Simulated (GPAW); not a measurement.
# Optical response of TlCl, part 2 of 2

Wanted: where TlCl starts to absorb, how strongly, and its refractive index. The cell comes from an older database entry, whose edges can differ from later determinations, mostly by under a per cent.

GPAW 26.7.0; DFT, PBE, plane-wave PAW (GPAW data sets), scalar-relativistic, RPA, optical limit.

So far. Step 2 (Ground state): There is a gap, 2.03 eV on this mesh (points off the mesh can give less), so no carriers' term is needed.

The database entry behind the starting cell differs from later determinations by our own check (0.1 to 0.3 % short, probably kX units), so it need not match the best structure at ambient conditions.

### Step 4. Dielectric function, RPA

Local fields let the induced charge screen the field inside the cell, which as a rule lowers ε, most along directions where the density is uneven.

This step: DFT, PBE, plane-wave PAW (GPAW data sets), scalar-relativistic, RPA, optical limit (GPAW 26.7.0).

The input, df.py:

```python
from gpaw.response.df import DielectricFunction

df = DielectricFunction('full.gpw', frequencies={'type': 'nonlinear', 'domega0': 0.03, 'omega2': 8},
                        ecut=60,
                        eta=0.1,
                        nbands=39,
                        txt='df.txt')
for direction in ['x']:
    df.get_dielectric_function(xc='RPA', direction=direction, filename=f'df_{direction}.csv')
```

Started as:

```console
$ OMP_NUM_THREADS=1 python df.py
```

Numbers of over 12 decimals in the logs are rounded to 6 here.

Output:

```text
Using integrator: PointIntegrator
NonLinearFrequencyDescriptor(from 0.000 to 50.231 eV, 466 points)
Nonperiodic BCs:  [False False False]
Using integrator: PointIntegrator
NonLinearFrequencyDescriptor(from 0.000 to 50.231 eV, 466 points)
Nonperiodic BCs:  [False False False]

Calculating chi0 body with:
    Ground state adapter containing:
    Number of spins: 1
    Number of kpoints: 729
    Number of irreducible kpoints: 35
    Number of completely occupied states: 10
    Number of partially occupied states: 10

    Linear response parametrization:
    q_c: [0.0, 0.0, 0.0]
    Number of frequency points: 466
    Planewave cutoff: 60.0
    Number of bands: 39
    Number of planewaves: 57
    Broadening (eta): 0.1

Integrating chi0 body.

Symmetries of q_c:
    Direct symmetries (Uq -> q): 48
    Indirect symmetries (TUq -> q): 0
In total 48 allowed symmetries.

35 groups of equivalent kpoints. 95.198903% reduction.

Integral kind: spectral function

Calculating chi0 optical extensions with:
    Ground state adapter containing:
    Number of spins: 1
    Number of kpoints: 729
    Number of irreducible kpoints: 35
    Number of completely occupied states: 10
    Number of partially occupied states: 10

    Linear response parametrization:
    Number of frequency points: 466
    Planewave cutoff: 60.0
    Number of bands: 39
    Number of planewaves: 57
    Broadening (eta): 0.1
Integrating chi0 head and wings.

Symmetries of q_c:
    Direct symmetries (Uq -> q): 48
    Indirect symmetries (TUq -> q): 0
In total 48 allowed symmetries.

35 groups of equivalent kpoints. 95.198903% reduction.

Integral kind: spectral function wings
```

Run time: 5.2 s. Hardware: 1 thread of Arm Neoverse V2, shared host; peak memory 0.29 GiB.

This step gave:

```
electronic dielectric constant ε∞, mean over x, y and z (by symmetry where fewer were run) : 4.972
main peak of Im epsilon, first axis                                                        : 5.351 eV
centre of weight of the strongest loss peak in the window                                  : 17.98 eV
```

Values under the direct gap are tails of Lorentzian lines. Im ε, E ∥ x against photon energy; read off at these points:

photon energy (eV), Im ε, E ∥ x and a bar:
```
     0.00        0.0 
     0.50        0.0 
     1.00        0.0 
     1.50        0.1 
     2.00        0.2 
     2.50        0.6 ##
     3.00        1.1 ###
     3.50        1.4 ####
     4.00        4.7 #############
     4.42        5.6 ################
     4.50        4.9 ##############
     5.00        9.8 ###########################
     5.37       10.7 ##############################
     5.50        9.0 #########################
     5.92        6.2 #################
     6.00        5.8 ################
     6.50        3.3 #########
     7.00        3.2 #########
     7.50        2.3 #######
     7.85        3.2 #########
     8.00        2.7 ########
     8.50        2.0 ######
     9.00        1.0 ###
     9.50        1.3 ####
    10.00        1.7 #####
    10.50        2.0 ######
    11.00        1.7 #####
    11.50        1.1 ###
    12.00        0.8 ##
    12.50        1.0 ###
    13.00        1.1 ###
    13.50        1.3 ####
    14.00        1.1 ###
    14.50        1.3 ####
    15.00        1.1 ###
    15.50        1.1 ###
    16.00        0.9 ##
    16.50        1.2 ####
    17.00        1.4 ####
    17.50        0.7 ##
    18.00        0.5 #
    18.50        0.4 #
    19.00        0.5 #
    19.50        0.4 #
    20.00        0.5 #
    20.50        0.4 #
    21.00        0.5 #
    21.50        0.4 #
```

The Re ε, E ∥ x by photon energy:

```csv
photon energy (eV),"Re ε, E ∥ x"
0,4.97
1,5.14
2,5.92
3,6.41
4,8.01
5,5.80
6,-0.713
7,-0.246
8,-0.266
9,-0.339
10,0.906
11,0.110
12,0.430
13,0.763
14,0.400
15,0.403
16,0.544
17,0.258
18,0.260
19,0.489
20,0.521
21,0.605
```

The Im ε, E ∥ x has structure finer than the step of the table below, so its rows give means over 0.5 eV, whole bins alone (the curve runs from 0 to 21.9 eV). Peaks (eV: height): without local fields 5.03: 13.0, 5.32: 13.0, 10.45: 2.91; with local fields 2.78: 2.38, 5.03: 10.0, 5.37: 10.7.

Values under the direct gap are tails of Lorentzian lines. The Im ε, E ∥ x by photon energy; means over each step:

```csv
photon energy (eV),without local fields,with local fields
0.5,0.0195,0.0164
1.0,0.0437,0.0370
1.5,0.0839,0.0714
2.0,0.258,0.224
2.5,1.04,0.908
3.0,1.86,1.65
3.5,2.02,1.83
4.0,5.00,4.19
4.5,6.52,5.40
5.0,11.2,8.69
5.5,9.96,8.58
6.0,6.49,5.40
6.5,4.52,3.77
7.0,4.21,3.32
7.5,3.49,2.74
8.0,3.66,2.84
8.5,2.63,2.20
9.0,1.13,1.18
9.5,1.77,1.23
10.0,2.44,1.56
10.5,2.59,1.77
11.0,1.91,1.60
11.5,1.33,1.15
12.0,1.10,0.862
12.5,1.47,1.10
13.0,1.68,1.09
13.5,1.91,1.31
14.0,1.60,1.22
14.5,1.73,1.21
15.0,1.29,1.12
15.5,1.29,1.05
16.0,1.15,0.931
16.5,1.31,1.17
17.0,1.08,1.19
17.5,0.670,0.701
18.0,0.561,0.483
18.5,0.518,0.437
19.0,0.575,0.506
19.5,0.468,0.461
20.0,0.303,0.469
20.5,0.282,0.449
21.0,0.245,0.506
21.5,0.246,0.442
```

The loss function −Im 1/ε at q → 0, E ∥ x has structure finer than the step of the table below, so its rows give means over 1 eV, whole bins alone (the curve runs from 0 to 21.9 eV). Peaks (eV: height): 9.1: 1.09, 11.9: 0.977, 12.5: 0.802, 15.8: 0.925, 17.7: 1.92.

Values under the direct gap are tails of Lorentzian lines. The loss function −Im 1/ε at q → 0, E ∥ x by energy loss; means over each step:

```csv
energy loss (eV),"loss function −Im 1/ε at q → 0, E ∥ x"
1,0.00142
2,0.00818
3,0.0339
4,0.0531
5,0.0804
6,0.181
7,0.312
8,0.371
9,0.701
10,0.545
11,0.647
12,0.796
13,0.620
14,0.653
15,0.756
16,0.765
17,0.901
18,1.57
19,1.02
20,0.876
21,0.830
```

The reflectivity at normal incidence, E ∥ x has structure finer than the step of the table below, so its rows give means over 0.5 eV, whole bins alone (the curve runs from 0 to 21.9 eV). Peaks (eV: height): 5.51: 42.9, 6.44: 38.2, 7.32: 30.3, 8.39: 31.0, 8.89: 33.5, 11.03: 18.4, 17.28: 19.8.

Table of reflectivity at normal incidence, E ∥ x by photon energy; means over each step:

```csv
photon energy (eV),"reflectivity at normal incidence, E ∥ x (%)"
0.5,14.6
1.0,15.1
1.5,15.9
2.0,17.5
2.5,19.5
3.0,19.7
3.5,21.4
4.0,26.3
4.5,27.0
5.0,34.0
5.5,40.6
6.0,34.6
6.5,31.8
7.0,25.6
7.5,24.4
8.0,25.2
8.5,27.9
9.0,24.0
9.5,9.48
10.0,10.2
10.5,13.3
11.0,16.3
11.5,13.5
12.0,7.60
12.5,7.44
13.0,6.50
13.5,7.74
14.0,10.4
14.5,8.58
15.0,10.1
15.5,8.60
16.0,7.40
16.5,9.65
17.0,14.3
17.5,18.3
18.0,10.2
18.5,5.78
19.0,4.76
19.5,4.32
20.0,3.96
20.5,2.98
21.0,3.59
21.5,3.59
```

Optical constants at common wavelengths, from n + ik = √ε:

```csv
wavelength (nm),n,k,R (%),1/α
1550,2.25,0.006,14.8,20 µm
1064,2.28,0.010,15.3,8.6 µm
800,2.33,0.016,16.0,4.0 µm
633,2.42,0.032,17.2,1.6 µm
450,2.63,0.426,21.2,84 nm
365,2.54,0.312,19.6,93 nm
193,1.25,1.713,37.6,9.0 nm
```

Below the direct gap, k and the depth come from the tails of the Lorentzian lines, not from transitions.

### Step 5. Outcome

```yaml
electronic_dielectric_constant_eps_infinity_mean_over_x_y_and_z_by_symmetry_where_fewer_were_run_rpa: 4.97
main_peak_of_im_epsilon_first_axis: 5.35 eV
centre_of_weight_of_the_strongest_loss_peak_in_the_window_first_axis: 18.0 eV
```

In words: At this level (PBE, RPA) TlCl has ε∞ = 4.97 and n = 2.25 at 1550 nm, and Im ε peaks at 5.4 eV. On the mesh the gap is 2.32 eV and the least direct gap 2.32 eV. Local fields change the static value along x from 5.76 to 4.97 (-14 %). Distinct maxima of Im ε, read by a parabola through the highest points, lie at 4.40 eV (5.7), 5.04 eV (10), 5.35 eV (11) and 5.93 eV (6.3). Excitons and phonon-assisted transitions are missing; PBE gaps are as a rule too small, which pulls the onset down and ε∞ up, while the missing spin-orbit coupling works the other way with such heavy atoms. Spin-orbit coupling is left out although heavy atoms are present. The sum runs over mesh points, so small or evenly spaced maxima can still be ripples of the mesh.

[Machine, clock and banner lines and Python warnings are left out of the logs.]

[Logs are printed without paths, hosts, clocks, repeated set-up lines and the standing remarks that a program may print on its own settings, such as how far it seeks lower states.]

[Hosts, paths, dates, database ids (printed as entryN), source tags and the programs' standing remarks are cut or masked in the printed files.]
